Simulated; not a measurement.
**GdAlNi4: which magnetic order is lowest**

Aim: find out whether GdAlNi4 carries moments, and which collinear order costs least.

Calculated with an electronic-structure code; LDA with U = 4.8 eV on Gd f; plane-wave spin-polarised DFT, collinear, default PAW files, self-consistent single point.

## 1. The starting structure

The structure is hexagonal, space group P-6m2 (No. 187). Conventional cell: a = 5.000 Å, b = 5.000 Å, c = 3.781 Å, α = 90.00°, β = 90.00°, γ = 120.00°. Gd has 15 Ni at 2.89 to 3.13 Å and 3 Al at 2.89 Å nearest. Nearest to Al lie 9 Ni at 2.39 to 2.89 Å and 3 Gd at 2.89 Å. Nearest to Ni lie 6 Ni at 2.37 Å and 3 Al at 2.89 Å and 3 Gd at 2.89 Å. Ni has 6 Ni at 2.37 to 2.53 Å and 2 Al at 2.39 Å and 4 Gd at 3.13 Å nearest. Farther neighbours are not listed.

## 2. Start 1: ferro +++++

A self-consistent run from these starting moments shows which magnetic state they lead to.

All moments start parallel, the simplest order.

The input, input.yaml:

```yaml
crystal:
  lattice:
    - [5.0001245144, 0.0, 0.0]
    - [-2.5000622572, 4.3302348515, 0.0]
    - [0.0, 0.0, 3.781015]
  atoms:
    - { symbol: Gd, position: [0.0, 0.0, 0.0], spin: 7.0 }
    - { symbol: Al, position: [0.66666667, 0.33333333, 0.0] }
    - { symbol: Ni, position: [0.33333333, 0.66666667, 0.0], spin: 1.0 }
    - { symbol: Ni, position: [0.497995, 0.502005, 0.5], spin: 1.0 }
    - { symbol: Ni, position: [0.497995, 0.99599, 0.5], spin: 1.0 }
    - { symbol: Ni, position: [0.00401, 0.502005, 0.5], spin: 1.0 }
magnetization:
  spin_polarized: true
kpoints:
  mp_grid: { grid: [10, 10, 12] }
hamiltonian:
  xc: lda
  hubbard:
    sites: [{ species: Gd, l: f, u_eff: 4.8 }]
    projectors: ortho-atomic
scf:
  occupations: { method: fermi_dirac, width: 0.1 }
checkpoint:
  write: ground.run
  compress: false
  write_wavefunctions: false
  write_every: 100000
```

Started as:

```sh
dft run input.yaml --threads 4 --pin off --max-ram 8192MiB --backend cpu --events-out ev --progress --plain --runs-dir out
```

Numbers of over 12 decimals in the logs are rounded to 6 here.

What it wrote:

```text
Engine: dft, aarch64-unknown-linux-gnu
Pseudopotentials: kind: paw
Pseudopotential: Gd, paw, valence charge 18, recommended cutoff 420 eV (normal), Gd.paw
Pseudopotential: Al, paw, valence charge 3, recommended cutoff 420 eV (normal), Al.paw
Pseudopotential: Ni, paw, valence charge 18, recommended cutoff 420 eV (normal), Ni.paw
Functional definition: SPW92
  exchange = slater_x
  correlation = pw_c
Crystal: 6 atoms, lattice volume = 81.865 Å³
Basis set: ecut = 420 eV, 1627 PW (Γ)
Bands: 63, of which v1, the nominal top of the filled ones, is band 47 counted from 1 (46 counted from 0)
Symmetry: 12 space group operations
Space group: P-6m2 (ITA 187), of the structure as read, at distance tolerance 4.3e-5 Å
Magnetic group: BNS 187.209 (UNI 1439), of the structure as read, at distance tolerance 4.3e-5 Å
k-points: 98 of 1200 (time reversal used)
Non-local potential: Gd, projectors of the file, l = 0: 3, l = 1: 2, l = 2: 2, l = 3: 3
Non-local potential: Al, projectors of the file, l = 0: 2, l = 1: 2, l = 2: 1
Non-local potential: Ni, projectors of the file, l = 0: 3, l = 1: 2, l = 2: 3, l = 3: 1
PAW form: soft (Blöchl's): semilocal exchange-correlation on the pseudo side does not see the compensation charge
PAW frozen core: Gd, regenerated for the run's functional, and the local potential with it (the file was generated under x = pbe(κ = 0.804, μ = 0.219515), c = pbe(β = 0.066725))
PAW frozen core: Al, regenerated for the run's functional, and the local potential with it (the file was generated under x = pbe(κ = 0.804, μ = 0.219515), c = pbe(β = 0.066725))
PAW frozen core: Ni, regenerated for the run's functional, and the local potential with it (the file was generated under x = pbe(κ = 0.804, μ = 0.219515), c = pbe(β = 0.066725))
PAW one-centre angular grid: Gd, 590 points (default); XC on 64 Gauss nodes
PAW one-centre angular grid: Al, 110 points (default); XC on 64 Gauss nodes
PAW one-centre angular grid: Ni, 590 points (default); XC on 64 Gauss nodes
Initial density: superposition of atomic densities (chi_scale 0.1, normalization cell, long waves kept (reshape's long-wave potential 0.00 eV rms))
Starting moments: Σ|m| = 4 μB on 4 of 6 sites
Initial wavefunctions: pseudopotential atomic-orbital guess
Functional: x = slater, c = lda
iter 1 solved again at ethr=2.69e-3 eV; its pass at ethr=3.10e-3 eV (dr2=2.50e0 eV) is discarded
SCF iter   1: F=—  HF=-32735.503048 eV  |F-HF|=—  |Δ(HF+E_count)|=         —  Δρ=9.10e-2 (↑9.10e-2 ↓3.63e-2)  dr2=2.99e0  dr2_m=2.31e0  M=8.386 μB ∫|m|=8.620 μB  β_m=0.30  ethr=2.69e-3  ⟨swp⟩=1.3  Hψ=55456  notcnv=0
preconditioner: auto → Kerker (q_TF=auto, 2.787 Å⁻¹)  [metal: Δε(μ)=0.002 eV  Ē_g=9.424 eV  σ=0.100 eV  W_gap=0.00  n_scr=26 (ndim 8)  ℏωp=31.5 eV  f_vac=0.000  D(μ)=5.27/eV (n_scr^D=58)]
spin=Collinear: Kerker preconditioning applied to the charge; magnetization (m = ρ↑ − ρ↓) channel mixes plain (no charge-response kernel on spin).
SCF iter   2: F=—  HF=-32735.525284 eV  |F-HF|=—  |Δ(HF+E_count)|=   2.22e-2  Δρ=8.46e-2 (↑3.37e-2 ↓8.46e-2)  dr2=3.09e0  dr2_m=2.50e0  M=7.842 μB ∫|m|=8.052 μB  β_m=0.43  ethr=2.69e-3  ⟨swp⟩=2.1  Hψ=19426  notcnv=0
SCF iter   3: F=—  HF=-32735.812155 eV  |F-HF|=—  |Δ(HF+E_count)|=   2.87e-1  Δρ=5.35e-2 (↑5.35e-2 ↓2.63e-2)  dr2=7.69e-1  dr2_m=1.02e0  M=7.844 μB ∫|m|=8.023 μB  β_m=0.27  ethr=2.69e-3  ⟨swp⟩=2.3  Hψ=20615  notcnv=0
SCF iter   4: F=—  HF=-32735.911834 eV  |F-HF|=—  |Δ(HF+E_count)|=   9.97e-2  Δρ=2.27e-2 (↑2.27e-2 ↓2.01e-2)  dr2=2.35e-1  dr2_m=3.04e-1  M=7.453 μB ∫|m|=7.565 μB  β_m=0.52  ethr=8.27e-4  ⟨swp⟩=2.1  Hψ=18068  notcnv=0
SCF iter   5: F=—  HF=-32735.935999 eV  |F-HF|=—  |Δ(HF+E_count)|=   2.42e-2  Δρ=2.45e-2 (↑2.45e-2 ↓2.06e-2)  dr2=1.24e0  dr2_m=1.96e-2  M=7.106 μB ∫|m|=7.284 μB  β_m=0.41  ethr=2.52e-4  ⟨swp⟩=2.6  Hψ=21952  notcnv=0
SCF iter   6: F=—  HF=-32735.891084 eV  |F-HF|=—  |Δ(HF+E_count)|=   4.49e-2  Δρ=8.03e-3 (↑8.03e-3 ↓2.88e-3)  dr2=3.16e-2  dr2_m=1.54e-2  M=7.132 μB ∫|m|=7.266 μB  β_m=0.70  ethr=2.52e-4  ⟨swp⟩=2.0  Hψ=19823  notcnv=0
SCF iter   7: F=—  HF=-32735.906137 eV  |F-HF|=—  |Δ(HF+E_count)|=   1.51e-2  Δρ=5.35e-3 (↑3.22e-3 ↓5.35e-3)  dr2=4.98e-2  dr2_m=2.07e-3  M=7.028 μB ∫|m|=7.471 μB  β_m=0.69  ethr=3.40e-5  ⟨swp⟩=2.0  Hψ=21856  notcnv=0
SCF iter   8: F=—  HF=-32735.905169 eV  |F-HF|=—  |Δ(HF+E_count)|=   9.69e-4  Δρ=2.16e-3 (↑1.31e-3 ↓2.16e-3)  dr2=4.69e-3  dr2_m=1.29e-3  M=7.036 μB ∫|m|=7.468 μB  β_m=0.65  ethr=3.40e-5  ⟨swp⟩=2.2  Hψ=17347  notcnv=0
SCF iter   9: F=—  HF=-32735.905515 eV  |F-HF|=—  |Δ(HF+E_count)|=   3.46e-4  Δρ=1.48e-3 (↑1.48e-3 ↓8.42e-4)  dr2=2.92e-3  dr2_m=1.23e-4  M=7.056 μB ∫|m|=7.436 μB  β_m=0.82  ethr=5.04e-6  ⟨swp⟩=2.3  Hψ=17844  notcnv=0
[...]
Initial density: handed on by an earlier stage of this run
Starting moments: Σ|m| = 4 μB on 4 of 6 sites; this step starts from the density that it was given
[...]
SCF iter   1: F=—  HF=-32735.905355 eV  |F-HF|=—  |Δ(HF+E_count)|=         —  Δρ=1.61e-4 (↑1.61e-4 ↓1.23e-4)  dr2=5.28e-5  dr2_m=3.63e-6  M=7.062 μB ∫|m|=7.427 μB  ethr=3.26e-8  ⟨swp⟩=1.9  Hψ=89461  notcnv=0
iteration 1: the SCF starts in the orbital order of the open f shells that the search before it chose, by its bands or by converging an SCF in each of two, with that order's moments; no other order was found more than 0.2 meV higher (one found slightly lower counts as degenerate)
preconditioner: auto → Kerker (q_TF=auto, 2.787 Å⁻¹)  [metal: Δε(μ)=0.018 eV  Ē_g=9.386 eV  σ=0.100 eV  W_gap=0.04  n_scr=26 (ndim 8)  ℏωp=31.5 eV  f_vac=0.000  D(μ)=3.78/eV (n_scr^D=26)]
spin=Collinear: Kerker preconditioning applied to the charge; magnetization (m = ρ↑ − ρ↓) channel mixes plain (no charge-response kernel on spin).
SCF iter   2: F=—  HF=-32735.905763 eV  |F-HF|=—  |Δ(HF+E_count)|=         —  Δρ=1.29e-3 (↑1.29e-3 ↓1.20e-3)  dr2=4.38e-3  dr2_m=2.07e-6  M=7.063 μB ∫|m|=7.425 μB  β_m=0.30  ethr=3.26e-8  ⟨swp⟩=3.1  Hψ=24428  notcnv=0
Mixer restart at iter 2: flushing history
SCF iter   3: F=—  HF=-32735.905475 eV  |F-HF|=—  |Δ(HF+E_count)|=   2.88e-4  Δρ=7.27e-4 (↑7.27e-4 ↓6.57e-4)  dr2=8.46e-4  dr2_m=1.59e-6  M=7.061 μB ∫|m|=7.428 μB  β_m=0.25  ethr=3.26e-8  ⟨swp⟩=3.0  Hψ=25812  notcnv=0
SCF iter   4: F=—  HF=-32735.905368 eV  |F-HF|=—  |Δ(HF+E_count)|=   1.08e-4  Δρ=1.30e-4 (↑1.09e-4 ↓1.30e-4)  dr2=9.62e-5  dr2_m=2.00e-7  M=7.062 μB ∫|m|=7.427 μB  β_m=0.29  ethr=3.26e-8  ⟨swp⟩=2.0  Hψ=21845  notcnv=0
SCF iter   5: F=—  HF=-32735.905360 eV  |F-HF|=—  |Δ(HF+E_count)|=   7.63e-6  Δρ=1.58e-4 (↑1.58e-4 ↓1.17e-4)  dr2=7.69e-5  dr2_m=4.44e-7  M=7.061 μB ∫|m|=7.427 μB  β_m=0.27  ethr=3.26e-8  ⟨swp⟩=2.0  Hψ=15496  notcnv=0
SCF iter   6: F=—  HF=-32735.905350 eV  |F-HF|=—  |Δ(HF+E_count)|=   9.94e-6  Δρ=5.77e-5 (↑5.77e-5 ↓4.32e-5)  dr2=5.31e-6  dr2_m=1.72e-7  M=7.061 μB ∫|m|=7.427 μB  β_m=0.53  ethr=3.26e-8  ⟨swp⟩=2.0  Hψ=16283  notcnv=0
SCF iter   7: F=—  HF=-32735.905350 eV  |F-HF|=—  |Δ(HF+E_count)|=   2.12e-7  Δρ=3.84e-5 (↑3.84e-5 ↓2.62e-5)  dr2=2.10e-6  dr2_m=5.63e-8  M=7.061 μB ∫|m|=7.428 μB  β_m=0.62  ethr=5.70e-9  ⟨swp⟩=2.0  Hψ=15894  notcnv=0
SCF iter   8: F=—  HF=-32735.905350 eV  |F-HF|=—  |Δ(HF+E_count)|=   2.47e-7  Δρ=1.49e-5 (↑1.03e-5 ↓1.49e-5)  dr2=3.81e-7  dr2_m=7.48e-9  M=7.061 μB ∫|m|=7.428 μB  β_m=0.81  ethr=2.26e-9  ⟨swp⟩=2.2  Hψ=16177  notcnv=0
SCF iter   9: F=-32735.905350 eV  HF=-32735.905350 eV  |F-HF|=1.40e-8  |Δ(HF+E_count)|=   1.21e-8  Δρ=2.92e-6 (↑1.94e-6 ↓2.92e-6)  dr2=8.77e-9  dr2_m=2.18e-9  M=7.061 μB ∫|m|=7.428 μB  ethr=1.08e-10  ⟨swp⟩=2.0  Hψ=33895  notcnv=0
SCF 1 converged in 9 iterations: F = -32735.905350 eV  dr2 = 8.77e-9
  greatest PAW one-centre occupation: 1.001 electrons in one spin orbital (limit 2), on the Ni atom at site 2 (counted from 0), in its partial waves of l = 1
SCF converged after 20 iterations (11 of them in the search for the orbital order of the open f shells)
Magnetization: 7.0612 μB (50.0306 up, 42.9694 down)
Absolute magnetization: 7.4279 μB (∫|ρ↑−ρ↓|, with the PAW one-centre terms)
Spin contamination: 0.1911 ħ² per cell (⟨S²⟩ above its minimum at these occupations)
Per-site moments (μB) at R_I (Å): [(7.037194, 1.190815), (0.00367554, 0.985511), (-0.055900, 0.976818), (-0.040723, 0.976818), (-0.040723, 0.976818), (-0.040723, 0.976818)]
Free energy (F): -32735.905350 eV
Harris-Foulkes:  -32735.905350 eV  (|F-HF|=1.40e-8)
Internal energy: -32735.776661 eV  (E = F + TS)
E sigma→0 (E₀):  -32735.841005 eV
Entropy (-TS):   -0.128688 eV (-21.448 meV/atom)
Fermi energy:    15.875173 eV
--- Per-component energies (eV) ---
  E_band       = -1228.588849
  E_kinetic    = 1574.253678
  E_local      = -18543.639755  (includes V_loc(G=0)·N_el)
  E_nonlocal   = 2856.467656
  E_hartree    = 7922.370515
  E_xc         = -615.029483
  E_vxc        = -727.479544  (∫ρ·V_xc dr)
  E_hubbard    = 0.127176  (on-site DFT+U / exact-exchange correction)
  E_vhub       = -16.641366  (the Hubbard potential's part of the band-sum identity)
  E_paw        = -12941.446138  (= ΣΔE_a)
  E_vpaw       = -2216.281418  (= ΣTr[D̂ρ^β])
  E_aug_tail   = 0.001741  (compensation charges beyond the density's cutoff)
  E_ewald      = -12991.953283
  E_core_change = 3.071232  (= ΣΔE_core)
  E_smearing   = -0.128688  (= −TS)
  E_closure    = -0.000000  (closes the sum)
  Σ components = -32735.905350   (vs F -32735.905350, Δ=0.00e0)
Occupation matrices written to <dir>
```

Wall time 88 s (4 threads of Arm Neoverse V1, shared host); peak memory 1.2 GiB.

The column dr2 measures how far the density is from self-consistency, as an energy; F and HF (Harris–Foulkes) agree once it is small.

Site moment by atom:

```
atom  site moment (μB)
 Gd1              7.04
 Al2              0.00
 Ni3             -0.06
 Ni4             -0.04
 Ni5             -0.04
 Ni6             -0.04
```

The run ends ferromagnetic, with moments up to 7.04 μB; some typed moments fell under 0.15 μB.

## 3. Start 2: ferri +−+++

Now an order with opposed moments, at the same cutoff and smearing.

input.yaml, as its differences from that of step 2:

```diff
@@ -8,3 +8,3 @@
     - { symbol: Al, position: [0.66666667, 0.33333333, 0.0] }
-    - { symbol: Ni, position: [0.33333333, 0.66666667, 0.0], spin: 1.0 }
+    - { symbol: Ni, position: [0.33333333, 0.66666667, 0.0], spin: -1.0 }
     - { symbol: Ni, position: [0.497995, 0.502005, 0.5], spin: 1.0 }
@@ -28 +28,6 @@
   write_every: 100000
+output:
+  write_density: true
+  write_potential: true
+  elf: true
+  volumetric_format: npy
```

What it wrote:

```text
[...]
Crystal: 6 atoms, lattice volume = 81.865 Å³
Basis set: ecut = 420 eV, 1627 PW (Γ)
Bands: 63, of which v1, the nominal top of the filled ones, is band 47 counted from 1 (46 counted from 0)
Symmetry: 12 space group operations
[...]
k-points: 98 of 1200 (time reversal used)
[...]
Starting moments: Σ|m| = 4 μB on 4 of 6 sites
[...]
SCF iter  10: F=-32735.905350 eV  HF=-32735.905350 eV  |F-HF|=4.93e-9  |Δ(HF+E_count)|=   2.59e-9  Δρ=1.33e-6 (↑1.28e-6 ↓1.33e-6)  dr2=4.47e-9  dr2_m=1.23e-10  M=7.061 μB ∫|m|=7.428 μB  ethr=4.05e-11  ⟨swp⟩=1.8  Hψ=34450  notcnv=0
SCF 1 converged in 10 iterations: F = -32735.905350 eV  dr2 = 4.47e-9
[...]
SCF converged after 20 iterations (10 of them in the search for the orbital order of the open f shells)
Magnetization: 7.0612 μB (50.0306 up, 42.9694 down)
Absolute magnetization: 7.4279 μB (∫|ρ↑−ρ↓|, with the PAW one-centre terms)
[...]
Per-site moments (μB) at R_I (Å): [(7.037198, 1.190815), (0.00367583, 0.985511), (-0.055920, 0.976818), (-0.040728, 0.976818), (-0.040728, 0.976818), (-0.040728, 0.976818)]
Free energy (F): -32735.905350 eV
[...]
Internal energy: -32735.776661 eV  (E = F + TS)
E sigma→0 (E₀):  -32735.841005 eV
Entropy (-TS):   -0.128689 eV (-21.448 meV/atom)
Fermi energy:    15.875178 eV
[...]
--- Band table (eV; the first three rows and the last of 196) ---
  k-point 0 ↑: bands = [... 43 lower, 14.9568, 14.9568, 15.2734, 15.2734, 15.5273, 15.8388, 16.6765, 16.6765, ... 12 higher]
  k-point 1 ↑: bands = [... 43 lower, 14.9522, 14.9522, 15.2251, 15.2251, 15.4860, 15.8388, 16.3261, 16.6562, ... 12 higher]
  k-point 2 ↑: bands = [... 43 lower, 14.9190, 14.9190, 15.1394, 15.1394, 15.2030, 15.7429, 15.8390, 16.5667, ... 12 higher]
  k-point 97 ↓: bands = [... 43 lower, 15.7991, 16.1348, 16.9264, 18.4928, 18.5600, 18.6033, 18.6119, 18.6162, ... 12 higher]
Occupation matrices written to <dir>
```

Elapsed: 89 s, on 4 threads; peak memory 1.2 GiB.

Site moment by atom:

```
atom  site moment (μB)
 Gd1              7.04
 Al2              0.00
 Ni3             -0.06
 Ni4             -0.04
 Ni5             -0.04
 Ni6             -0.04
```

The run ends ferromagnetic, with moments up to 7.04 μB; some typed moments fell under 0.15 μB.

Spin density in the ab plane at fractional z = 0.000, with atoms of Gd and Al and Ni within 0.2 Å of it.

Values in e/Å³, 14 rows by 14 columns, each cell a mean:
```
 9  2  0  0  0  0  0  0  0  0  0  0  3 10
 2  0  0  0  0  0  0  0  0  0  0  0  2  3
 0  0  0  0  0  0  0  0  0  0  0  0  0  0
 0  0  0  0  0  0  0  0  0  0  0  0  0  0
 0  0  0  0  0  0  0  0  0  0  0  0  0  0
 0  0  0  0  0  0  0  0  0  0  0  0  0  0
 0  0  0  0  0  0  0  0  0  0  0  0  0  0
 0  0  0  0  0  0  0  0  0  0  0  0  0  0
 0  0  0  0  0  0  0  0  0  0  0  0  0  0
 0  0  0  0  0  0  0  0  0  0  0  0  0  0
 0  0  0  0  0  0  0  0  0  0  0  0  0  0
 1  1  1  0  0  0  0  0  0  0  0  0  0  0
 7  5  1  0  0  0  0  0  0  0  0  0  0  2
14  7  1  0  0  0  0  0  0  0  0  0  2  9
```
Columns run along a (5.0 Å), rows up along b (5.0 Å). Atoms in or near the plane, at fractional coordinates: Gd at (0.00, 0.00), Al at (0.67, 0.33), Ni at (0.33, 0.67).

Valence density in the ab plane at fractional z = 0.000, with atoms of Gd and Al and Ni within 0.2 Å of it. It is the smooth field of the valence electrons, not physical close to the nuclei.

Ten steps, logarithmic in the rise over the least value, from '_' (0 e/Å³) to '@' (40 e/Å³), each cell a mean:
```
##++::______________..--++##
==::..__....::..____..--++++
::..__..--++==::..__..::----
____..==%%@@**::______......
____::##@@@@**..____________
__..--##%%**--______________
__..::====::..______________
____......__________________
____________________________
____________________________
..::::..____________________
====--::________________..::
****==::______________..::++
##**==..______________::==##
```
Columns run along a (5.0 Å), rows up along b (5.0 Å). Atoms in or near the plane, at fractional coordinates: Gd at (0.00, 0.00), Al at (0.67, 0.33), Ni at (0.33, 0.67).

ELF in the ab plane at fractional z = 0.000, with atoms of Gd and Al and Ni within 0.2 Å of it. It is the smooth field of the valence electrons, not physical close to the nuclei.

Ten even steps from '0' (0.04) to '9' (0.82), each cell a mean:
```
79512322322796
96222211212799
41222332211577
12225642211222
32247632322112
42245422444344
42233224653356
42222246400156
32222354000155
11111351010242
35421241002321
99851244344226
89951356652169
28931355431497
```
Columns run along a (5.0 Å), rows up along b (5.0 Å). Atoms in or near the plane, at fractional coordinates: Gd at (0.00, 0.00), Al at (0.67, 0.33), Ni at (0.33, 0.67).

(Continued in part 2 of 2.)

[Logs and program files are shortened in this print: banners, set-up blocks, solver, clock and traceback lines can be left out without a mark of their own.]

[Logs are printed without paths, hosts, clocks, repeated set-up lines and the standing remarks that a program may print on its own settings, such as how far it seeks lower states.]

[Hosts, paths, dates, database ids (printed as entryN), source tags and the programs' standing remarks are cut or masked in the printed files.]

[Where a cell is said to come from a database of computed structures, the database is the Materials Project.]
